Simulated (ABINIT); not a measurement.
# CsBr (Pm-3m): G0W0 with and without spin-orbit coupling, part 2 of 2

Is the spin-orbit change of the gap of CsBr (Pm-3m) the same in DFT and in GW?

ABINIT 10.8.3; PBE and many-body steps on it, plane waves. Known limits of the many-body steps: not at the basis limit; screening head approximate; no spin-orbit coupling in some runs; coarse k mesh.

So far. Step 4 (Scalar-relativistic): The gap on the mesh goes from 4.53 eV to 6.30 eV, a correction of +1.78 eV. Step 5 (Empty states on the mesh, 2×2×2 mesh, 100 bands): On this mesh the gap is 4.346 eV.

The database entry behind the starting cell differs from later determinations by our own check (0.1 to 0.3 % short, probably kX units), so it need not match the best structure at ambient conditions.

### 6. Screening, 2×2×2 mesh, 92 bands, screening to 98 eV

This step: RPA screening on PBE with spin-orbit coupling, plane waves, norm-conserving pseudopotentials.

run.abi reads:

```
acell 3*1.0 Angstrom
rprim 
  4.286000000000 0.000000000000 0.000000000000
  0.000000000000 4.286000000000 0.000000000000
  0.000000000000 0.000000000000 4.286000000000
ntypat 2
znucl 55 35
natom 2
typat 1 2
xred 
  0.000000000000 0.000000000000 0.000000000000
  0.500000000000 0.500000000000 0.500000000000
pp_dirpath "pseudos"
pseudos "Cs.upf, Br.upf"
ecut 19
nspinor 2
ngkpt 2 2 2
nshiftk 1
shiftk 0 0 0
kptopt 1
chksymbreak 0
istwfk *1
occopt 1
irdwfk 1
optdriver 3
nband 92
ecuteps 3.6
inclvkb 0
awtr 1
symchi 1
indata_prefix "in"
outdata_prefix "out"
tmpdata_prefix "tmp"
```

Run with:

```sh
> OMP_NUM_THREADS=1 mpirun -n 4 abinit run.abi > log
```

Numbers of over 12 decimals in the logs are rounded to 6 here.

The log of the run:

```text
.Version 10.8.3 of ABINIT. v10.8.2 released Aug 2026.

 Symmetries : space group Pm -3 m (#221); Bravais cP (primitive cubic)
[... echo of the input left out ...]
== DATASET  1 ==================================================================
-   mpi_nproc: 4, omp_nthreads: 1 (-1 if OMP is not activated)

--- !DatasetInfo
iteration_state: {dtset: 1, }
dimensions: {natom: 2, nkpt: 4, mband: 92, nsppol: 1, nspinor: 2, nspden: 1, mpw: 2176, }
cutoff_energies: {ecut:  19.0, pawecutdg:  -1.0, }
electrons: {nelect:   1.60000000E+01, charge:   0.00000000E+00, occopt:   1.00000000E+00, tsmear:   1.00000000E-02, }

 SCREENING: Calculation of the susceptibility and dielectric matrices

 Based on a program developped by R.W. Godby, V. Olevano, G. Onida, and L. Reining.
 Incorporated in ABINIT by V. Olevano, G.-M. Rignanese, and M. Torrent.
.Using double precision arithmetic ; gwpc =  8

[... cell and pseudopotentials left out ...]
--------------------------------------------------------------------------------

 ==== K-mesh for the wavefunctions ====
 Number of points in the irreducible wedge :     4
[... list of points left out ...]
 Together with 48 symmetry operations and time-reversal symmetry
 yields     8 points in the full Brillouin Zone.

 ==== Q-mesh for the screening function ====
 Number of points in the irreducible wedge :     4
[... list of points left out ...]
 Together with 48 symmetry operations and time-reversal symmetry
 yields     8 points in the full Brillouin Zone.

 setmesh: FFT mesh size selected  =    24x   24x   24
          total number of points  =        13824

 vcoul_init : cutoff-mode = AUXILIARY_FUNCTION
 q-points for optical limit:   1
     1)      0.000010    0.000020    0.000030

- screening: taking advantage of time-reversal symmetry
- Maximum band index for partially occupied states nbvw = 16
- Remaining bands to be divided among processors   nbcw = 76
- Number of bands treated by each node ~19

 Number of electrons calculated from density =   16.0000; Expected =   16.0000
 average of density, n =  0.030114
 r_s =    1.9940
 omega_plasma =   16.7394 [eV]

 calculating chi0 at frequencies [eV] :
  1    0.000000E+00    0.000000E+00
  2    0.000000E+00    1.673937E+01

--------------------------------------------------------------------------------
  q-point number  1        q = ( 0.000000, 0.000000, 0.000000) [r.l.u.]
--------------------------------------------------------------------------------
[... chi0 elements left out ...]
 For q-point:  0.000010 0.000020 0.000030
  dielectric constant =   3.2229
  dielectric constant without local fields =   3.7619

  Average fulfillment of the sum rule on Im[epsilon] for q-point    1 :     62.31  [%]
[... wings left out ...]
  q-point number  2        q = ( 0.500000, 0.000000, 0.000000) [r.l.u.]
--------------------------------------------------------------------------------
[... chi0 elements left out ...]
  Average fulfillment of the sum rule on Im[epsilon] for q-point    2 :     77.98  [%]

 [... 2 further q-points ...]
```

Run time: 5.4 s. Hardware: 4 MPI ranks of Arm Neoverse V2, shared host; peak memory 0.54 GiB.

This step gave:

* ε∞ with local fields, on this mesh, along the program's q direction: 3.223
* the same without local fields: 3.762
* plasma frequency: 16.74 eV
* plane waves in the screening matrix: 171

### 7. With spin-orbit coupling

This step: G0W0 on PBE with spin-orbit coupling, plane waves, norm-conserving pseudopotentials.

run.abi, as its differences from that of step 6:

```diff
@@ -24,8 +24,15 @@
 irdwfk 1
-optdriver 3
+optdriver 4
 nband 92
+gwcalctyp 0
+ecutsigx 19
+symsigma 0
+nkptgw 1
+kptgw 
+  0.0000000000 0.0000000000 0.0000000000
+bdgw 
+  13 22
 ecuteps 3.6
-inclvkb 0
-awtr 1
-symchi 1
+irdscr 1
+ppmodel 1
 indata_prefix "in"
```

The log of the run:

```text
.Version 10.8.3 of ABINIT. v10.8.2 released Aug 2026.

 Symmetries : space group Pm -3 m (#221); Bravais cP (primitive cubic)
[... echo of the input left out ...]
== DATASET  1 ==================================================================
-   mpi_nproc: 4, omp_nthreads: 1 (-1 if OMP is not activated)

--- !DatasetInfo
iteration_state: {dtset: 1, }
dimensions: {natom: 2, nkpt: 4, mband: 92, nsppol: 1, nspinor: 2, nspden: 1, mpw: 2176, }
cutoff_energies: {ecut:  19.0, pawecutdg:  -1.0, }
electrons: {nelect:   1.60000000E+01, charge:   0.00000000E+00, occopt:   1.00000000E+00, tsmear:   1.00000000E-02, }

 SIGMA: Calculation of the GW corrections

 Based on a program developped by R.W. Godby, V. Olevano, G. Onida, and L. Reining.
 Incorporated in ABINIT by V. Olevano, G.-M. Rignanese, and M. Torrent.
.Using double precision arithmetic ; gwpc =  8

[... cell and pseudopotentials left out ...]
--------------------------------------------------------------------------------

 ==== K-mesh for the wavefunctions ====
 Number of points in the irreducible wedge :     4
[... list of points left out ...]
 Together with 48 symmetry operations and time-reversal symmetry
 yields     8 points in the full Brillouin Zone.

 ==== Q-mesh for screening function ====
 Number of points in the irreducible wedge :     4
[... list of points left out ...]
 Together with 48 symmetry operations and time-reversal symmetry
 yields     8 points in the full Brillouin Zone.

 vcoul_init : cutoff-mode = AUXILIARY_FUNCTION
 q-points for optical limit:   1
     1)      0.000010    0.000020    0.000030
 setmesh: FFT mesh size selected  =    32x   32x   32
          total number of points  =        32768

 Number of electrons calculated from density =   16.0000; Expected =   16.0000
[...]
number of symmetry operations                      48
 number of k-points in BZ                            8
 number of q-points in BZ                            8
 number of frequencies for dSigma/dE                 9
 frequency step for dSigma/dE [eV]                0.25
 number of omega for Sigma on real axis              0
 max omega for Sigma on real axis  [eV]           0.00
 zcut for avoiding poles [eV]                     0.10

 EPSILON^-1 parameters (SCR file):
 dimension of the eps^-1 matrix on file            171
 dimension of the eps^-1 matrix used               171
 number of plane-waves for wavefunctions          2103
 number of bands                                    92
 number of q-points in IBZ                           4
 number of frequencies                               2
 number of real frequencies                          1
 number of imag frequencies                          1

 matrix elements of self-energy operator (all in [eV])

 Perturbative Calculation

--- !SelfEnergy_ee
iteration_state: {dtset: 1, }
kpoint     : [   0.000,    0.000,    0.000, ]
spin       : 1
KS_gap     :    4.347
QP_gap     :    6.120
Delta_QP_KS:    1.773
data: !SigmaeeData |
     Band     E0 <VxcDFT>   SigX SigC(E0)      Z dSigC/dE  Sig(E)    E-E0       E
       13   1.552 -12.763 -16.285   2.507   0.816  -0.225 -13.591  -0.828   0.724
       14   1.552 -12.763 -16.315   2.512   0.816  -0.225 -13.612  -0.849   0.703
       15   1.552 -12.763 -16.313   2.512   0.816  -0.225 -13.610  -0.847   0.705
[...]
21   6.296  -7.279  -3.264  -2.868   0.845  -0.184  -6.310   0.970   7.265
       22   6.296  -7.279  -3.264  -2.868   0.845  -0.184  -6.310   0.970   7.265

== END DATASET(S) ==============================================================
================================================================================

 -outvars: echo values of variables after computation  --------
           etotal      0.0000000000E+00
            nband          92
             nkpt           4
          spgroup         221
 [... the other variables as echoed above ...]

 Calculation completed.
```

Run time: 7.6 s. Hardware: 4 MPI ranks; peak memory 0.49 GiB; 30 s of CPU time.

This step gave:

- G0W0 gap on the points computed: 6.1 eV
- starting gap on the mesh: 4.346 eV
- k of the valence top: 0, 0, 0
- k of the conduction bottom: 0, 0, 0
- Z at the valence top: 0.816
- Z at the conduction bottom: 0.851
- least direct G0W0 gap on the computed points: 6.1 eV

Against G0W0 in ABINIT (2×2×2 mesh, 46 bands, screening to 98 eV, Godby-Needs plasmon pole), the gap moves by −0.202 eV.

### 8. Side by side

Times are wall times on 4 MPI ranks of Arm Neoverse V2, shared host, good to a factor of about two. A run's time includes the screening step that it read.

```tsv
run	mesh	bands	screening cutoff (eV)	DFT gap (eV)	gap on the mesh (eV)	direct (eV)	ε∞ used	time
scalar-relativistic	2×2×2	46	98	4.527	6.302	6.302	3.20	5.1 s
with spin-orbit coupling	2×2×2	92	98	4.346	6.100	6.100	3.22	13 s
```

### 9. What came out

| Property | Result |
| --- | --- |
| scalar-relativistic | 6.302 eV |
| with spin-orbit coupling | 6.100 eV |
| known limits | not at the basis limit; screening head approximate; no spin-orbit coupling in some runs; coarse k mesh |

In words: With spin-orbit coupling: −0.202 eV against scalar-relativistic, −0.180 eV of it in the start. Bands and cutoff are finite, so the gap is not at the basis limit. The miss can reach some tenths of an eV and take either sign; the mesh is an error of its own. In the G0W0 runs levels were corrected at 1 k point alone, so a gap called «on the mesh» is the least over those, and an edge elsewhere would be missed. The 2×2×2 mesh is coarse for this cell, which bears on the long-range parts of exchange and screening. The long-wavelength limit of the screening leaves out the non-local commutator, which shifts ε∞.

[Paths, hosts, dates, memory and timing lines, banners, echoed tables and standing remarks are left out of the program output.]

[Logs are printed without paths, hosts, clocks, repeated set-up lines and the standing remarks that a program may print on its own settings, such as how far it seeks lower states.]

[Runs of the session that timed out or met a known fault of the program may be left out.]

[Hosts, paths, dates, database ids (printed as entryN), source tags and the programs' standing remarks are cut or masked in the printed files.]

[G0W0 gaps are taken among the corrected bands and points alone; a level outside them can change the order at an edge.]

[Where the unnamed code stands beside ABINIT at settings called matched, ABINIT's density can come from a denser mesh and the files from another edition; pairs whose starting gaps differed by over 0.03 eV were left out, so agreement reads better than it is.]
